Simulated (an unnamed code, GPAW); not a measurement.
## Energy-loss spectra of MgI2 (model structure) at finite momentum

What would EELS show for MgI2 (model structure) at finite q? The structure is a model built here, which may or may not match a known phase. The cell is first relaxed with the unnamed code.

Calculated with GPAW 26.7.0; DFT, revPBE, plane-wave PAW (GPAW data sets), scalar-relativistic, RPA, finite momentum transfer.

Most raw output is cut from this account.

**1. Set-up**

The cell holds 3 atoms: 2 I and 1 Mg. Cell: a = 4.323 Å, b = 4.323 Å, c = 30.600 Å, α = 90.0°, β = 90.0°, γ = 60.0°. All Cd replaced by Mg in a single layer of CdI2. Vacuum lies along c. The height across the vacuum is the one that the program set for its solve, not the one typed.

**2. Relaxation**

The structure was built or cut out here, so it is relaxed before any spectrum is computed.

This step: DFT, revPBE, plane-wave PAW, default files, scalar-relativistic, relaxation (unnamed code).

Input file input.yaml:

```yaml
crystal:
  lattice:
    - [4.3230586217, 0.0, 0.0]
    - [2.1615293109, 3.7438785885, 0.0]
    - [0.0, 0.0, 19.42214369]
  atoms:
    - { symbol: I, position: [0.6666666667, 0.6666666667, 0.41246465] }
    - { symbol: I, position: [0.3333333333, 0.3333333333, 0.58753535] }
    - { symbol: Mg, position: [0.0, 0.0, 0.5] }
  periodic: [true, true, false]
kpoints:
  mp_grid: { grid: [6, 6, 1] }
scf:
  occupations: { method: fermi_dirac, width: 0.05 }
hamiltonian:
  xc: revpbe
output:
  forces: true
  stress: true
relax:
  f_tol: 0.02
  max_steps: 50
  cell: {}
```

On the command line:

```bash
$ dft run input.yaml --threads 1 --pin off --max-ram 4096MiB --backend cpu --events-out ev --progress --plain --runs-dir out
```

The job ended after 26 s (1 thread of Arm Neoverse V2, shared host; peak memory 0.56 GiB).

With the open boundary the program solves in a cell lengthened to 30.6 Å along the normal; volumes below are of that cell.

Step by step:

| step | energy less that of the first step (eV) | largest force component (eV/Å) | volume (Å³) |
| --- | --- | --- | --- |
| 1 | 0.0000 | 0.1770 | 495.27 |
| 2 | -0.0085 | 0.0714 | 492.58 |
| 3 | -0.0116 | 0.0086 | 489.10 |
| 4 | -0.0131 | 0.0115 | 483.65 |
| 5 | -0.0132 | 0.0001 | 482.75 |
| 6* | -0.0130 | 0.0001 | 482.75 |

Relaxation steps marked * repeat the geometry before them on a plane-wave basis chosen anew for their cell, so energy and pressure can jump there.

Forces are held to the 12 operations that the run works with; a distortion that breaks them can't arise in this run.

| cell as run | before | after | change |
| --- | --- | --- | --- |
| a (Å) | 4.323 | 4.268 | -1.3 % |
| b (Å) | 4.323 | 4.268 | -1.3 % |

The atoms that moved most (Å, along periodic axes as changes of fractional coordinates times the final cell, across vacuum about the mean position):

| atom | dx | dy | dz | length |
| --- | --- | --- | --- | --- |
| I2 | 0.000 | 0.000 | -0.024 | 0.024 |
| I1 | 0.000 | 0.000 | 0.024 | 0.024 |

Final coordinates:

```
I Mg
1.0
     4.26806    0.00000    0.00000
     2.13403    3.69625    0.00000
     0.00000    0.00000   30.60050
I Mg
2 1
Cartesian
  4.2681 2.4642 8.0345
  2.1340 1.2321 11.3877
  0.0000 0.0000 9.7111
```

The relaxation ends with a largest force component of 9.8e-5 eV/Å.

**3. Ground state**

The self-consistent density comes first; it also tells whether there is a gap, which decides the occupations and the need for a Drude term.

This step: DFT, revPBE, plane-wave PAW (GPAW data sets), scalar-relativistic, ground state (GPAW 26.7.0).

The cell differs from the one that the last finished run ended in (c 30.600 → 19.422 Å).

Input file gs.py:

```python
from ase import Atoms
from ase.dft.bandgap import bandgap
from gpaw import GPAW, PW, FermiDirac

atoms = Atoms(['I', 'I', 'Mg'],
              cell=[[4.268060132859, -0.000000000029, 0.000000000000],
                    [2.134030066455, 3.696248499921, 0.000000000000],
                    [0.000000000000, 0.000000000000, 19.422143690000]],
              scaled_positions=[[0.666666666667, 0.666666666667, 0.413674923100],
                                [0.333333333333, 0.333333333333, 0.586325076900],
                                [0.000000000000, 0.000000000000, 0.500000000000]],
              pbc=[True, True, False])
atoms.calc = GPAW(mode=PW(500), xc='revPBE', kpts={'size': (6, 6, 1), 'gamma': True},
                  occupations=FermiDirac(0.05), maxiter=150, txt='gs.txt')
print('energy (eV)', atoms.get_potential_energy())
print('Fermi level (eV)', atoms.calc.get_fermi_level())
print('valence electrons', atoms.calc.get_number_of_electrons())
print('gap (eV)', bandgap(atoms.calc, output=None)[0])
print('direct gap (eV)', bandgap(atoms.calc, direct=True, output=None)[0])
atoms.calc.write('gs.gpw')
```

On the command line:

```bash
$ OMP_NUM_THREADS=1 python gs.py
```

This step gave:

- energy: -7.232 eV
- Fermi energy: -1.317 eV
- gap on the k-mesh: 3.775 eV
- direct gap on the mesh: 4.025 eV
- electrons: 24

There is a gap, 3.77 eV on this mesh (points off the mesh can give less).

**4. Bands for the response**

At the fixed density, many empty bands are solved on the mesh of the response, since the spectrum sums over them.

This step: DFT, revPBE, plane-wave PAW (GPAW data sets), scalar-relativistic, bands at fixed density (GPAW 26.7.0).

Input file nscf.py:

```python
from ase.dft.bandgap import bandgap
from gpaw import GPAW, FermiDirac

calc = GPAW('gs.gpw').fixed_density(kpts={'size': (18, 18, 1), 'gamma': True}, nbands=63, convergence={'bands': 57},
                                    occupations=FermiDirac(0.001), txt='nscf.txt')
print('gap (eV)', bandgap(calc, output=None)[0])
print('direct gap (eV)', bandgap(calc, direct=True, output=None)[0])
print('top band over the Fermi level (eV)', min(calc.get_eigenvalues(kpt=k)[56] for k in range(len(calc.get_ibz_k_points()))) - calc.get_fermi_level())
calc.write('full.gpw', mode='all')
```

On the command line:

```bash
$ OMP_NUM_THREADS=1 python nscf.py
```

**5. Loss at finite momentum**

At finite momentum transfer the loss function −Im 1/ε shows plasmons and single-particle transitions.

This step: DFT, revPBE, plane-wave PAW (GPAW data sets), scalar-relativistic, RPA, finite momentum transfer (GPAW 26.7.0).

Input file eels.py:

```python
import numpy as np
from gpaw.response.df import DielectricFunction

df = DielectricFunction('full.gpw', frequencies={'type': 'nonlinear', 'domega0': 0.03, 'omega2': 8},
                        ecut=80,
                        eta=0.2,
                        nbands=57,
                        truncation='2D',
                        txt='df.txt')
for i, q_c in enumerate([[0.1111111111, 0.0000000000, 0.0000000000], [0.2222222222, 0.0000000000, 0.0000000000], [0.5000000000, 0.0000000000, 0.0000000000]]):
    df.get_eels_spectrum(xc='RPA', q_c=np.array(q_c), filename=f'eels_{i}.csv')
```

On the command line:

```bash
$ OMP_NUM_THREADS=1 python eels.py
```

This step gave:

* centre of weight of the strongest loss peak in the window: 11.29 eV

The momentum lies along (0.87, -0.50, 0.00); shown as far as the bands summed reach, 16 eV; for a sheet the height is as the program scales it. Loss function −Im 1/ε(q,E) against energy loss; read off at these points:

| energy loss (eV) | q = 0.19 Å⁻¹ | q = 0.38 Å⁻¹ | q = 0.85 Å⁻¹ |
| --- | --- | --- | --- |
| 0.00 | 0 | 0 | 0 |
| 0.50 | 9.3e-4 | 5.4e-4 | 2.8e-4 |
| 1.00 | 0.00191 | 0.00110 | 5.7e-4 |
| 1.50 | 0.00300 | 0.00172 | 8.8e-4 |
| 2.00 | 0.00429 | 0.00244 | 0.00124 |
| 2.50 | 0.00594 | 0.00331 | 0.00168 |
| 3.00 | 0.00829 | 0.00448 | 0.00227 |
| 3.50 | 0.0124 | 0.00630 | 0.00324 |
| 4.00 | 0.0248 | 0.0103 | 0.00587 |
| 4.50 | 0.0639 | 0.0250 | 0.0139 |
| 5.00 | 0.106 | 0.0574 | 0.0256 |
| 5.50 | 0.145 | 0.0672 | 0.0306 |
| 6.00 | 0.175 | 0.0809 | 0.0297 |
| 6.50 | 0.280 | 0.131 | 0.0529 |
| 7.00 | 0.311 | 0.164 | 0.0816 |
| 7.50 | 0.328 | 0.177 | 0.0890 |
| 8.00 | 0.389 | 0.208 | 0.106 |
| 8.50 | 0.498 | 0.269 | 0.112 |
| 9.00 | 0.675 | 0.305 | 0.129 |
| 9.42 | 0.756 | 0.345 | 0.133 |
| 9.50 | 0.754 | 0.350 | 0.135 |
| 10.00 | 0.698 | 0.373 | 0.163 |
| 10.50 | 0.649 | 0.367 | 0.167 |
| 11.00 | 0.750 | 0.425 | 0.191 |
| 11.50 | 0.831 | 0.480 | 0.196 |
| 11.63 | 0.836 | 0.494 | 0.195 |
| 12.00 | 0.814 | 0.533 | 0.207 |
| 12.50 | 0.789 | 0.594 | 0.228 |
| 13.00 | 0.726 | 0.621 | 0.246 |
| 13.50 | 0.596 | 0.585 | 0.277 |
| 13.77 | 0.531 | 0.541 | 0.287 |
| 14.00 | 0.497 | 0.514 | 0.274 |
| 14.50 | 0.432 | 0.454 | 0.244 |
| 15.00 | 0.443 | 0.449 | 0.227 |
| 15.50 | 0.398 | 0.441 | 0.248 |

The most distinct maxima of the loss function −Im 1/ε(q,E) (q = 0.19 Å⁻¹) lie at 9.42 and 11.63 eV, the highest at 11.6 eV.

**6. What came out**

- centre of weight of the strongest loss peak in the window (loss at finite momentum, q = 0.19 per Å): 11.3 eV

At q = 0.19 Å⁻¹ the loss function has distinct maxima near 9.4 eV and 11.6 eV. Heights and fine structure depend on the k-mesh and the broadening typed. Spin-orbit coupling is left out although heavy atoms are present. The window ends at 16 eV, and stronger loss can lie above it. Excitons are missing, and the revPBE gap sets the onset of loss too low as a rule.

[Machine, clock and banner lines and Python warnings are left out of the logs.]

[Logs are printed without paths, hosts, clocks, repeated set-up lines and the standing remarks that a program may print on its own settings, such as how far it seeks lower states.]

[Hosts, paths, dates, database ids (printed as entryN), source tags and the programs' standing remarks are cut or masked in the printed files.]
